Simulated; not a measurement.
## Do the potentials matter for GW? SiO2 (P2_1) at Γ

Wanted: the error that frozen cores and pseudisation leave in GW for SiO2 (P2_1).

Program: an electronic-structure code. Level of theory: G0W0 on LDA, plane waves, several kinds of atomic data. Results are calculated unless marked as measured.

**1. Starting point**

The structure is monoclinic, space group P2_1 (No. 4). Conventional cell: a = 4.931 Å, b = 8.180 Å, c = 5.005 Å, α = 90.00°, β = 118.37°, γ = 90.00°. Nearest to Si lie 4 O at 1.60 to 1.61 Å. Si has 4 O at 1.60 to 1.62 Å nearest. O has 2 Si at 1.61 to 1.62 Å nearest. O has 2 Si at 1.60 Å nearest. Nearest to O lie 2 Si at 1.61 Å. Nearest to O lie 2 Si at 1.61 Å. Farther neighbours and most contacts between anions are not listed.

The cell and positions are those that the Materials Project relaxed with its own functionals (PBE, PBE+U or r2SCAN), kept fixed.

**2. PAW set soft_1 data**

Now the one-shot GW correction: screening in the RPA, then the self-energy of the levels asked for. This step takes PAW set soft_1 files.

This step: G0W0 on LDA, plane waves, PAW; PAW set soft_1.

File input.yaml:

```yaml
crystal:
  lattice:
    - [4.9307837218, 0.0, 0.0]
    - [0.0, 8.17971366, 0.0]
    - [-2.3780493166, 0.0, 4.4040313598]
  atoms:
    - { symbol: Si, position: [0.58146214, 0.9377826, 0.34949101] }
    - { symbol: Si, position: [0.74575334, 0.56365971, 0.3062191] }
    - { symbol: Si, position: [0.41853786, 0.4377826, 0.65050899] }
    - { symbol: Si, position: [0.25424666, 0.06365971, 0.6937809] }
    - { symbol: O, position: [0.45117988, 0.94626616, 0.59021594] }
    - { symbol: O, position: [0.65077594, 0.75068899, 0.3094447] }
    - { symbol: O, position: [0.10910545, 0.54541515, 0.53409971] }
    - { symbol: O, position: [0.67750332, 0.51128639, 0.96943849] }
    - { symbol: O, position: [0.54882012, 0.44626616, 0.40978406] }
    - { symbol: O, position: [0.34922406, 0.25068899, 0.6905553] }
    - { symbol: O, position: [0.89089455, 0.04541515, 0.46590029] }
    - { symbol: O, position: [0.32249668, 0.01128639, 0.03056151] }
kpoints:
  mp_grid: { grid: [2, 2, 2] }
hamiltonian:
  xc: lda
  pseudopotentials: { kind: paw, paw: { folder: soft_1 }, xc_functional: pbe }
scf:
  occupations: { method: fixed }
gw:
  n_empty_bands: 740
  ecut_chi: 150.0
  qp_bands: [v6, c3]
  qp_kpoints: [[0, 0, 0]]
  screening: { model: contour_deformation }
```

Run with:

```bash
$ dft run input.yaml --threads 2 --pin off --max-ram 92160MiB --backend cuda --events-out ev --progress --plain --runs-dir out --devices 1 --max-vram 13GiB
```

Numbers of over 12 decimals in the logs are rounded to 6 here.

The log of the run:

```text
GPUs: using 1 of 1 available (devices: 1).
Engine: dft, x86_64-unknown-linux-gnu
Pseudopotentials: kind: paw
Pseudopotential: Si, paw, valence charge 4, recommended cutoff 420 eV (normal), soft_1/Si.paw
Pseudopotential: O, paw, valence charge 6, recommended cutoff 420 eV (normal), soft_1/O.paw
Functional definition: SPW92
  exchange = slater_x
  correlation = pw_c
device memory: the entry about to start is reckoned to put 2.0 GiB on a device that reports 62.2 GiB free (of which the cap on the GPU budget leaves the run 13.0 GiB)
GPU FFT provider: cuFFT
GPU libraries: cuBLAS 13.8.2, cuFFT 12.4.0, cuSOLVER 12.3.4
Crystal: 12 atoms, lattice volume = 177.625 Å³
Basis set: ecut = 420 eV, 3479 PW (Γ)
Bands: 44, of which v1, the nominal top of the filled ones, is band 32 counted from 1 (31 counted from 0)
Symmetry: 2 space group operations
Space group: P21 (ITA 4), of the structure as read, at distance tolerance 5.6e-5 Å
k-points: 8
Non-local potential: Si, projectors of the file, l = 0: 2, l = 1: 2, l = 2: 1
Non-local potential: O, projectors of the file, l = 0: 2, l = 1: 2, l = 2: 1
PAW form: soft (Blöchl's): semilocal exchange-correlation on the pseudo side does not see the compensation charge
PAW frozen core: Si, regenerated for the run's functional, and the local potential with it (the file was generated under x = pbe(κ = 0.804, μ = 0.219515), c = pbe(β = 0.066725))
PAW frozen core: O, regenerated for the run's functional, and the local potential with it (the file was generated under x = pbe(κ = 0.804, μ = 0.219515), c = pbe(β = 0.066725))
PAW one-centre angular grid: Si, 110 points (default); XC on 64 Gauss nodes
PAW one-centre angular grid: O, 110 points (default); XC on 64 Gauss nodes
Initial density: superposition of atomic densities (chi_scale 0.1, normalization cell, long waves kept (reshape's long-wave potential 0.01 eV rms))
Initial wavefunctions: pseudopotential atomic-orbital guess
GPU buffer pool allocated for 77760 grid points (all kernels)
GPU transforms: local potential and band sums: pruned to the plane-wave sphere, on 36×60×36
Functional: x = slater, c = lda
SCF iter   1: F=—  HF=-6897.398230 eV  |F-HF|=—  |Δ(HF+E_count)|=         —  Δρ=1.18e-1  dr2=2.21e1  ethr=3.10e-3  ⟨swp⟩=4.9  Hψ=1409  notcnv=0  defer=78
preconditioner: auto → Resta (q_TF=auto, 2.301 Å⁻¹)  ε∞=2.6  [insulator: Δε(μ)=7.239 eV  Ē_g=17.877 eV  n_scr=34 (ndim 8)  ℏωp=22.3 eV  f_vac=0.128  ε∞_Penn≈2.6]
SCF iter   2: F=—  HF=-6891.093901 eV  |F-HF|=—  |Δ(HF+E_count)|=    6.30e0  Δρ=4.08e-2  dr2=1.20e0  ethr=3.10e-3  ⟨swp⟩=4.5  Hψ=938  notcnv=0  defer=76
SCF iter   3: F=—  HF=-6890.822727 eV  |F-HF|=—  |Δ(HF+E_count)|=   2.71e-1  Δρ=1.86e-2  dr2=3.69e-1  ethr=1.87e-3  ⟨swp⟩=2.1  Hψ=332  notcnv=0  defer=80
SCF iter   4: F=—  HF=-6890.738497 eV  |F-HF|=—  |Δ(HF+E_count)|=   8.42e-2  Δρ=1.51e-3  dr2=4.02e-3  ethr=5.76e-4  ⟨swp⟩=2.9  Hψ=554  notcnv=0  defer=80
SCF iter   5: F=—  HF=-6890.741419 eV  |F-HF|=—  |Δ(HF+E_count)|=   2.92e-3  Δρ=8.34e-4  dr2=8.89e-4  ethr=6.28e-6  ⟨swp⟩=2.9  Hψ=598  notcnv=0  defer=80
SCF iter   6: F=—  HF=-6890.741350 eV  |F-HF|=—  |Δ(HF+E_count)|=   6.91e-5  Δρ=3.00e-4  dr2=1.25e-4  ethr=1.39e-6  ⟨swp⟩=2.0  Hψ=545  notcnv=0  defer=80
SCF iter   7: F=—  HF=-6890.741376 eV  |F-HF|=—  |Δ(HF+E_count)|=   2.56e-5  Δρ=6.30e-5  dr2=8.44e-6  ethr=1.96e-7  ⟨swp⟩=2.0  Hψ=483  notcnv=0  defer=80
SCF iter   8: F=—  HF=-6890.741392 eV  |F-HF|=—  |Δ(HF+E_count)|=   1.61e-5  Δρ=1.11e-5  dr2=3.14e-7  ethr=1.32e-8  ⟨swp⟩=2.4  Hψ=518  notcnv=0  defer=76
SCF iter   9: F=-6890.741393 eV  HF=-6890.741393 eV  |F-HF|=8.89e-9  |Δ(HF+E_count)|=   6.82e-7  Δρ=2.32e-6  dr2=1.02e-8  ethr=1.56e-10  ⟨swp⟩=14.4  Hψ=1877  notcnv=0
SCF 1 converged in 9 iterations: F = -6890.741393 eV  dr2 = 1.02e-8
[...]
device memory: the entry about to start is reckoned to put 2.4 GiB on a device that reports 62.6 GiB free (of which the cap on the GPU budget leaves the run 13.0 GiB)
NSCF: frozen V_eff on 8 k-points
[...]
device memory: the entry about to start is reckoned to put 4.4 GiB on a device that reports 62.6 GiB free (of which the cap on the GPU budget leaves the run 13.0 GiB)
NSCF: frozen V_eff on 8 k-points
G₀W₀ screening: q 1/8
[... further progress lines ...]
device memory: the entry about to start is reckoned to put 0.7 GiB on a device that reports 59.9 GiB free (of which the cap on the GPU budget leaves the run 13.0 GiB)
NSCF: frozen V_eff on 1 k-points
device memory: the entry about to start is reckoned to put 0.8 GiB on a device that reports 59.2 GiB free (of which the cap on the GPU budget leaves the run 13.0 GiB)
NSCF: frozen V_eff on 1 k-points
SCF converged after 9 iterations
Free energy (F): -6890.741393 eV
Harris-Foulkes:  -6890.741393 eV  (|F-HF|=8.89e-9)
Internal energy: -6890.741393 eV  (E = F + TS)
E sigma→0 (E₀):  -6890.741393 eV
Fermi energy:    0.724599 eV
--- Per-component energies (eV) ---
  E_band       = -390.687076
  E_kinetic    = 1546.570962
  E_local      = -4634.331796  (includes V_loc(G=0)·N_el)
  E_nonlocal   = 528.988038
  E_hartree    = 1732.649475
  E_xc         = -789.526028
  E_vxc        = -919.747953  (∫ρ·V_xc dr)
  E_paw        = -3165.202123  (= ΣΔE_a)
  E_vpaw       = -377.472280  (= ΣTr[D̂ρ^β])
  E_aug_tail   = 0.006865  (compensation charges beyond the density's cutoff)
  E_ewald      = -2111.009480
  E_core_change = 1.112695  (= ΣΔE_core)
  E_smearing   = -0.000000  (= −TS)
  E_closure    = 0.000000  (closes the sum)
  Σ components = -6890.741393   (vs F -6890.741393, Δ=0.00e0)
--- Band table (eV; the first three rows and the last of 8) ---
  k-point 0: bands = [... 28 lower, 0.1430, 0.3695, 0.5860, 0.7246, 6.2345, 8.5976, 9.1448, 9.5899, ... 8 higher]
  k-point 1: bands = [... 28 lower, -0.1121, -0.0187, 0.1715, 0.7225, 8.5421, 8.8349, 9.5720, 9.7211, ... 8 higher]
  k-point 2: bands = [... 28 lower, 0.3584, 0.3584, 0.4604, 0.4604, 7.1070, 7.1070, 9.5191, 9.5191, ... 8 higher]
  k-point 7: bands = [... 28 lower, 0.0862, 0.0862, 0.3862, 0.3862, 8.9368, 8.9368, 9.4027, 9.4027, ... 8 higher]
--- G₀W₀: contour deformation, 6 samples at zero and on the imaginary axis and 1 off it, 8 q-points, 740 empty bands' worth ---
  eigenvalues of the whole cell's RPA ε∞ on this k-mesh (on a slab, of 1 + 4πα/V) = 2.1855, 2.1938, 2.2112; static W/v taken at q = 0 is 0.454249
    ik  band        ε_KS         Σx   Σc(E_QP)       V_xc       Z   E_QP_lin       E_QP  E_QP is
     0    27     -0.5880   -25.9069     4.1062   -19.8949  0.8004    -2.5287    -2.4936  root
     0    28     -0.0044   -26.2583     4.0642   -20.3503  0.8020    -1.8794    -1.8481  root
     0    29      0.1430   -26.5359     4.0925   -20.6030  0.8017    -1.7282    -1.6974  root
     0    30      0.3695   -26.3266     4.0431   -20.4566  0.8027    -1.4873    -1.4573  root
     0    31      0.5860   -26.6938     4.0316   -20.8882  0.8031    -1.2154    -1.1880  root
     0    32      0.7246   -26.7773     4.0312   -20.9932  0.8030    -1.0548    -1.0283  root
     0    33      6.2345    -6.1930    -3.1996   -10.8160  0.8722     7.6689     7.6579  root
     0    34      8.5976    -8.0217    -3.8060   -13.7096  0.8544    10.5036    10.4795  root
     0    35      9.1448    -5.3715    -3.1743   -10.0344  0.8678    10.6476    10.6334  root
```

It took 12 s on 1 × NVIDIA H100 80GB HBM3 (shared by 6 runs) with 2 threads of AMD EPYC 7R13 (Zen 3), shared host; peak memory 1.6 GiB.

Reading the cycles: dr2 is the Hartree energy of the density residual (eV), the measure of convergence; HF is the Harris–Foulkes estimate of the energy, which meets the free energy F at convergence.

This step gave:

```
bands summed                                 : 772
RPA ε∞ on this mesh (eigenvalues)            : 2.185, 2.194, 2.211
plane waves in the screening matrix          : 721
q-points in the mesh                         : 8
least direct G0W0 gap on the computed points : 8.686 eV
```

**3. Hard PAW data**

This step: G0W0 on LDA, plane waves, PAW.

Edit input.yaml of step 2 so:

```diff
@@ -22,3 +22,3 @@
   xc: lda
-  pseudopotentials: { kind: paw, paw: { folder: soft_1 }, xc_functional: pbe }
+  pseudopotentials: { kind: paw, source: dft }
 scf:
```

The log of the run:

```text
GPUs: using 1 of 1 available (devices: 1).
[...]
GPU FFT provider: cuFFT
GPU libraries: cuBLAS 13.8.2, cuFFT 12.4.0, cuSOLVER 12.3.4
Crystal: 12 atoms, lattice volume = 177.625 Å³
Basis set: ecut = 930 eV, 11455 PW (Γ)
Bands: 44, of which v1, the nominal top of the filled ones, is band 32 counted from 1 (31 counted from 0)
Symmetry: 2 space group operations
[...]
k-points: 8
[...]
GPU buffer pool allocated for 345600 grid points (all kernels)
[...]
SCF iter   1: F=—  HF=-6897.520006 eV  |F-HF|=—  |Δ(HF+E_count)|=         —  Δρ=1.20e-1  dr2=2.26e1  ethr=3.10e-3  ⟨swp⟩=6.0  Hψ=1596  notcnv=0  defer=76
[...]
SCF iter   9: F=-6890.498818 eV  HF=-6890.498818 eV  |F-HF|=2.29e-8  |Δ(HF+E_count)|=   4.98e-7  Δρ=5.69e-6  dr2=4.11e-8  ethr=1.56e-10  ⟨swp⟩=17.1  Hψ=1993  notcnv=0
SCF 1 converged in 9 iterations: F = -6890.498818 eV  dr2 = 4.11e-8
[...]
NSCF: frozen V_eff on 8 k-points
[...]
G₀W₀ screening: q 1/8
[... further progress lines ...]
[...]
SCF converged after 9 iterations
Free energy (F): -6890.498818 eV
[...]
Internal energy: -6890.498818 eV  (E = F + TS)
E sigma→0 (E₀):  -6890.498818 eV
Fermi energy:    0.741998 eV
[...]
--- Band table (eV; the first three rows and the last of 8) ---
  k-point 0: bands = [... 28 lower, 0.1575, 0.3853, 0.6027, 0.7420, 6.2544, 8.6182, 9.1608, 9.6012, ... 8 higher]
  k-point 1: bands = [... 28 lower, -0.0967, -0.0028, 0.1870, 0.7398, 8.5632, 8.8535, 9.5875, 9.7319, ... 8 higher]
  k-point 2: bands = [... 28 lower, 0.3747, 0.3747, 0.4768, 0.4768, 7.1271, 7.1271, 9.5305, 9.5305, ... 8 higher]
  k-point 7: bands = [... 28 lower, 0.1015, 0.1015, 0.4020, 0.4020, 8.9554, 8.9554, 9.4190, 9.4190, ... 8 higher]
[...]
0    27     -0.5752   -25.8785     4.0699   -19.8711  0.8003    -2.5490    -2.5127  root
     0    28      0.0102   -26.2314     4.0243   -20.3273  0.8019    -1.9022    -1.8695  root
     0    29      0.1575   -26.5350     4.0540   -20.5981  0.8017    -1.7576    -1.7253  root
     0    30      0.3853   -26.3240     4.0042   -20.4499  0.8027    -1.5160    -1.4845  root
     0    31      0.6027   -26.6958     3.9910   -20.8847  0.8030    -1.2463    -1.2174  root
     0    32      0.7420   -26.7772     3.9901   -20.9883  0.8030    -1.0847    -1.0567  root
     0    33      6.2544    -6.1860    -3.1978   -10.8072  0.8723     7.6888     7.6777  root
     0    34      8.6182    -8.0045    -3.8148   -13.6928  0.8544    10.5155    10.4917  root
     0    35      9.1608    -5.3402    -3.1905   -10.0125  0.8678    10.6566    10.6426  root
```

Run time: 19 s. Hardware: 1 × NVIDIA H100 80GB HBM3 (shared by 6 runs) with 2 threads; peak memory 2.7 GiB.

This step gave:

| Quantity | Value |
| --- | --- |
| bands summed | 772 |
| RPA ε∞ on this mesh (eigenvalues) | 2.183, 2.191, 2.208 |
| plane waves in the screening matrix | 721 |
| q-points in the mesh | 8 |
| least direct G0W0 gap on the computed points | 8.734 eV |

**4. Norm-conserving data**

This step: G0W0 on LDA, plane waves, norm-conserving pseudopotentials.

Edit input.yaml of step 3 so:

```diff
@@ -22,3 +22,3 @@
   xc: lda
-  pseudopotentials: { kind: paw, source: dft }
+  pseudopotentials: { kind: nc }
 scf:
```

The log of the run:

```text
GPUs: using 1 of 1 available (devices: 1).
[...]
GPU FFT provider: cuFFT
GPU libraries: cuBLAS 13.8.2, cuFFT 12.4.0, cuSOLVER 12.3.4
Crystal: 12 atoms, lattice volume = 177.625 Å³
Basis set: ecut = 1142.878222 eV, 15583 PW (Γ)
Bands: 44, of which v1, the nominal top of the filled ones, is band 32 counted from 1 (31 counted from 0)
Symmetry: 2 space group operations
[...]
k-points: 8
[...]
0    30      0.3777   -26.4043     4.0257   -20.5092  0.8029    -1.5230    -1.4917  root
     0    31      0.5923   -26.7741     4.0139   -20.9410  0.8032    -1.2556    -1.2268  root
     0    32      0.7298   -26.8564     4.0128   -21.0443  0.8031    -1.0974    -1.0695  root
     0    33      6.2838    -6.2282    -3.1917   -10.8532  0.8726     7.7283     7.7171  root
     0    34      8.6322    -8.0925    -3.8063   -13.7904  0.8547    10.5481    10.5239  root
     0    35      9.1719    -5.3741    -3.1754   -10.0385  0.8683    10.6750    10.6609  root
[key lines of the parts left out:]
SCF converged after 9 iterations
Free energy (F): -4074.709432 eV
Fermi energy:    0.729776 eV
```

Elapsed: 21 s, on 1 × NVIDIA H100 80GB HBM3 (shared by 6 runs) with 2 threads; peak memory 3.1 GiB.

Numbers from this step:

```yaml
bands_summed: 772
rpa_eps_infinity_on_this_mesh_eigenvalues: 2.175, 2.183, 2.199
plane_waves_in_the_screening_matrix: 721
least_direct_g0w0_gap_on_the_computed_points: 8.787 eV
```

**5. All-electron data**

This step: G0W0 on LDA, plane waves, all-electron datasets made for the crystal.

Edit input.yaml of step 4 so:

```diff
@@ -22,3 +22,3 @@
   xc: lda
-  pseudopotentials: { kind: nc }
+  pseudopotentials: { kind: all_electron }
 scf:
```

The log of the run:

```text
GPUs: using 1 of 1 available (devices: 1).
[...]
GPU FFT provider: cuFFT
GPU libraries: cuBLAS 13.8.2, cuFFT 12.4.0, cuSOLVER 12.3.4
Crystal: 12 atoms, lattice volume = 177.625 Å³
Basis set: ecut = 2640 eV, 54705 PW (Γ)
Bands: 72, of which v1, the nominal top of the filled ones, is band 60 counted from 1 (59 counted from 0)
Symmetry: 2 space group operations
[...]
k-points: 8
[...]
0    58      1.1567   -26.3332     4.0110   -20.4597  0.8035    -0.7368    -0.7058  root
     0    59      1.3744   -26.7024     3.9998   -20.8926  0.8038    -0.4639    -0.4355  root
     0    60      1.5132   -26.7845     3.9992   -20.9958  0.8037    -0.3037    -0.2762  root
     0    61      7.0267    -6.1937    -3.2271   -10.8141  0.8730     8.4304     8.4200  root
     0    62      9.3925    -8.0204    -3.8583   -13.7064  0.8553    11.2426    11.2202  root
     0    63      9.9317    -5.3614    -3.2083   -10.0272  0.8685    11.4025    11.3891  root
[key lines of the parts left out:]
SCF converged after 9 iterations
Free energy (F): -47764.778202 eV
Fermi energy:    1.513237 eV
```

It took 59 s on 1 × NVIDIA H100 80GB HBM3 (shared by 6 runs) with 2 threads; peak memory 8.5 GiB; 77 s of CPU time.

This step gave:

| Property | Result |
| --- | --- |
| bands summed | 800 |
| RPA ε∞ on this mesh (eigenvalues) | 2.195, 2.204, 2.221 |
| plane waves in the screening matrix | 721 |
| least direct G0W0 gap on the computed points | 8.696 eV |

**6. The levels at Γ**

LDA levels at Γ, in eV from the top filled level at Γ, which need not be the valence top:

```csv
band,PAW set soft_1,hard PAW,norm-conserving,all-electron
v6,-1.313,-1.317,-1.314,-1.318
v5,-0.729,-0.732,-0.734,-0.732
v4,-0.582,-0.585,-0.578,-0.584
v3,-0.355,-0.357,-0.352,-0.357
v2,-0.139,-0.139,-0.137,-0.139
v1,0.000,0.000,0.000,0.000
c1,5.510,5.512,5.554,5.513
c2,7.873,7.876,7.902,7.879
c3,8.420,8.419,8.442,8.418
```

G0W0 levels at Γ, in eV from the top filled level at Γ, which need not be the valence top:

```csv
band,PAW set soft_1,hard PAW,norm-conserving,all-electron
v6,-1.465,-1.456,-1.458,-1.470
v5,-0.820,-0.813,-0.821,-0.823
v4,-0.669,-0.669,-0.659,-0.670
v3,-0.429,-0.428,-0.422,-0.430
v2,-0.160,-0.161,-0.157,-0.159
v1,0.000,0.000,0.000,0.000
c1,8.686,8.734,8.787,8.696
c2,11.508,11.548,11.593,11.496
c3,11.662,11.699,11.730,11.665
```

Times are wall times on 1 × NVIDIA H100 80GB HBM3 (shared by 6 runs) with 2 threads of AMD EPYC 7R13 (Zen 3), shared host, good to a factor of about two.

```csv
data,cutoff (eV),plane waves,electrons,time,host memory (GiB)
PAW set soft_1,420,3479,64.0,12 s,1.6
hard PAW,930,11455,64.0,19 s,2.7
norm-conserving,1143,15583,64.0,21 s,3.1
all-electron,2640,54705,120.0,59 s,8.5
```

**7. What came out**

- PAW set soft_1: direct gap at Γ 8.69 eV (start 5.51 eV)
- hard PAW: direct gap at Γ 8.73 eV (start 5.51 eV)
- norm-conserving: direct gap at Γ 8.79 eV (start 5.55 eV)
- all-electron: direct gap at Γ 8.70 eV (start 5.51 eV)
- settings: 2×2×2 mesh, 740 empty bands, screening to 150 eV

**Reading.** Against the all-electron run, the direct G0W0 gap at Γ differs by −0.01 eV (PAW set soft_1), +0.04 eV (hard PAW) and +0.09 eV (norm-conserving), and the starting gap by −0.004, −0.001 and +0.04 eV. The largest difference in any level is +0.10 eV, for c2 on norm-conserving data. All runs share mesh, empty bands and screening cutoff, which are modest; harder data converge more slowly in bands, so part of the differences is basis error.

[Paths, hosts, dates, memory and timing lines, banners, echoed tables and standing remarks are left out of the program output.]

[Logs are printed without paths, hosts, clocks, repeated set-up lines and the standing remarks that a program may print on its own settings, such as how far it seeks lower states.]

[Runs of the session that timed out or met a known fault of the program may be left out.]

[Cells called generated may have been cut or substituted from an entry of the Crystallography Open Database or the Materials Project.]

[Hosts, paths, dates, database ids (printed as entryN), source tags and the programs' standing remarks are cut or masked in the printed files.]
